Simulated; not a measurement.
# ZnS (F-43m): modes against biaxial strain in the (111) plane, part 3 of 3

Aim: how do the optical modes of ZnS (F-43m) shift and split under this strain?

DFT PBE, scalar-relativistic, plane waves, PAW; PAW set soft_1.

So far, mean static dielectric tensor (ions relaxed, fixed cell): step 4 (modes at rest) 9.35; step 6 (strain 4 %) 10.5.

The database entry behind the starting cell differs from later determinations by our own check (about 0.1 % short), so it need not match the best structure at ambient conditions.

## (8) Modes of this member: biaxial strain of -4 % in the (111) plane

The zone-centre modes follow for biaxial strain of -4 % in the (111) plane, with the response to a field.

File input.yaml:

```yaml
crystal:
  lattice:
    - [0.1182692258, 2.7312268499, 2.7312268499]
    - [2.7312268499, 0.1182692258, 2.7312268499]
    - [2.7312268499, 2.7312268499, 0.1182692258]
  atoms:
    - { symbol: S, position: [-0.004072664, -0.004072664, -0.004072664] }
    - { symbol: Zn, position: [0.754072664, 0.754072664, 0.754072664] }
kpoints:
  mp_grid: { grid: [12, 12, 12] }
hamiltonian:
  xc: pbe
  pseudopotentials: { kind: paw, paw: { folder: soft_1 } }
scf:
  occupations: { method: fixed }
output:
  eigenvalues: true
phonons:
  method: dfpt
  dielectric: true
  rigid_motions: translations
```

Run with:

```
dft run input.yaml --threads 4 --pin off --max-ram 10240MiB --backend cpu --events-out ev --progress --plain --runs-dir out
```

Numbers of over 12 decimals in the logs are rounded to 6 here.

The log of the run:

```text
[...]
Crystal: 2 atoms, lattice volume = 38.103 Å³
Basis set: ecut = 420 eV, 761 PW (Γ), exchange–correlation on 54×54×54 points (8 copies of the dense FFT grid, shifted against one another)
Bands: 13, of which v1, the nominal top of the filled ones, is band 9 counted from 1 (8 counted from 0)
Symmetry: 6 space group operations
k-points: 476 of 1728 (irreducible under 2 space group operations, time reversal used)
[...]
optical modes at Γ + LO–TO along q̂ = [1.0000, 0.0000, 0.0000]:
      ω (cm⁻¹)  modes    IR ((D/Å)²/amu)
[...]
optical modes at Γ + LO–TO along q̂ = [0.0000, 1.0000, 0.0000]:
      ω (cm⁻¹)  modes    IR ((D/Å)²/amu)
[...]
345.76      1             4.0971
  optical modes at Γ + LO–TO along q̂ = [0.0000, 0.0000, 1.0000]:
      ω (cm⁻¹)  modes    IR ((D/Å)²/amu)
        283.61      1             4.3248
        286.59      1             3.8531
        345.76      1             4.0971
[key lines of the parts left out:]
SCF converged after 9 iterations
Free energy (F): -4222.673151 eV
Fermi energy:    6.369171 eV
```

It took 48 s on 4 threads of Arm Neoverse V1, shared host; peak memory 1.1 GiB.

This step gave:

```
sum-rule residual before enforcement                    : 2.15e-4 eV/Å²
miss of the charge sum rule                             : 3.59e-4 e
estimated error of the dielectric tensor                : 0.01565
estimated error of the Born charges                     : 0.01267 e
highest optical mode at the zone centre (no LO-TO term) : 286.6 cm⁻¹
lowest optical zone-centre mode                         : 281.9 cm⁻¹
mean high-frequency dielectric constant                 : 5.971
largest Born charge (third of the trace)                : -1.952 e
mean static dielectric constant                         : 8.794
top of the zone-centre spectrum with the field          : 345.8 cm⁻¹
```

Without the LO-TO term. Patterns of degenerate modes are one choice out of their space. The modes at Γ (shares of kinetic energy by element, %):

```csv
mode,frequency (cm⁻¹),symmetry,S %,Zn %
1,0.0,acoustic,33,67
2,0.0,acoustic,33,67
3,0.0,acoustic,33,67
4,281.9,A1,67,33
5,286.6,E,67,33
6,286.6,E,67,33
```

Transverse modes. Infrared lines, with heights relative to the strongest:

| position (cm⁻¹) | label | relative intensity |
| --- | --- | --- |
| 282 | A1 | 59 |
| 287 | E | 100 |

Without the LO-TO term the lowest optical mode is real, 282 cm⁻¹, and the highest lies at 286.6 cm⁻¹.

Between step 4 and this run (strain -4 %) the value for the mean static dielectric tensor (ions relaxed, fixed cell) moves from 9.35 to 8.79 (-6 %).

## (9) The series together

The members are set side by side, also those not shown above.

Stress is positive in compression; energies are extrapolated to zero smearing, and E0 is that at rest; the axis is the normal of the plane; the edges not held and the atoms are relaxed in each cell. State of the crystal along the series:

```
strain (%)  in-plane stress (GPa)  free strain along [111] (%)  E - E0 (meV/atom)  gap on mesh (eV)  ε∞ along the axis  ε∞ across the axis, mean  ε0 along the axis  ε0 across the axis, mean  largest Born charge in size, a third of the trace (e)
        -4                  6.536                        2.518               31.5             2.009              6.237                     5.838              9.454                     8.464                                                  1.952
        -3                  4.785                        1.864              17.47              2.04               6.14                     5.849              9.426                     8.621                                                  1.966
        -2                  3.108                        1.225              7.648             2.049              6.058                      5.87                9.4                     8.818                                                  1.982
        -1                  1.512                       0.6044              1.882             2.038               5.99                     5.899              9.375                     9.059                                                  1.999
         0                6.32e-5                            0                  0             2.011              5.936                     5.936              9.347                     9.347                                                  2.018
         1                 -1.422                      -0.5829              1.818             1.898              5.891                     5.982              9.308                     9.693                                                  2.037
         2                  -2.75                       -1.145               7.12             1.787               5.86                     6.034              9.265                      10.1                                                  2.057
         3                  -3.98                       -1.686               15.7             1.681              5.838                     6.092              9.214                     10.58                                                  2.077
         4                 -5.109                       -2.207              27.33             1.582              5.826                     6.156              9.155                     11.14                                                  2.098
```

Without the LO-TO term; optical modes are counted from below at rest and tracked from member to member by their patterns, and modes that stay within 0.3 cm⁻¹ of each other stand once; labels, where given, are those at rest; the edges not held and the atoms are relaxed in each cell. Optical modes along the series:

```csv
strain (%),"optical mode 1 T2, doublet (cm⁻¹)","optical mode 2 T2, singlet (cm⁻¹)"
-4,286.6,281.9
-3,281.1,275.1
-2,274.9,269.2
-1,267.9,264.2
0,260.1,260.1
1,251.8,257
2,242.8,254.7
3,233.3,253.2
4,223.3,252.5
```

Value and slope at zero strain of a cubic (a lower polynomial where under five rows exist) through the rows within 2 % of rest. Slopes at rest:

```csv
mode,frequency (cm⁻¹),shift per percent of strain (cm⁻¹),shift per GPa of compressive stress (cm⁻¹)
"optical mode 1 T2, doublet",260.1,-8.07,5.5
"optical mode 2 T2, singlet",260.1,-3.61,2.46
```

## (10) Summary of results

| Quantity | Value |
| --- | --- |
| members | 9 |
| highest optical mode at the zone centre (no LO-TO term), at rest | 260.1 cm⁻¹ |
| biaxial modulus in the (111) plane | 147 GPa |
| optical mode 1 T2, doublet, shift per percent | -8.07 cm⁻¹ |
| optical mode 2 T2, singlet, shift per percent | -3.61 cm⁻¹ |

The stress changes by 1.47 GPa for each percent, a biaxial modulus of 147 GPa in the (111) plane. For each percent the free edge responds with -0.59 %. The strain lowers the symmetry: the level at 260.1 cm⁻¹ splits, into 286.6 and 281.9 cm⁻¹ at -4 %. Within 2 % of rest optical mode 2 T2, singlet bends away from a straight line, so a single slope holds only near rest. The fastest shift in the table of slopes is -8.1 cm⁻¹ for each percent (optical mode 1 T2, doublet), or 5.5 cm⁻¹ for each GPa of compressive stress. For small strain, the measured shift of a line that Raman or infrared light can see, divided by its slope, estimates the stress, if the state of stress is of this kind. For infrared-active modes these slopes hold for the transverse lines; longitudinal ones carry the field and shift otherwise. These are harmonic frequencies at zero temperature: anharmonic shifts, linewidths and thermal expansion are left out. Only the zone centre was solved, so an instability at another wavevector cannot show here.

[Logs are printed without paths, hosts, clocks, repeated set-up lines and the standing remarks that a program may print on its own settings, such as how far it seeks lower states.]

[Hosts, paths, dates, database ids (printed as entryN), source tags and the programs' standing remarks are cut or masked in the printed files.]
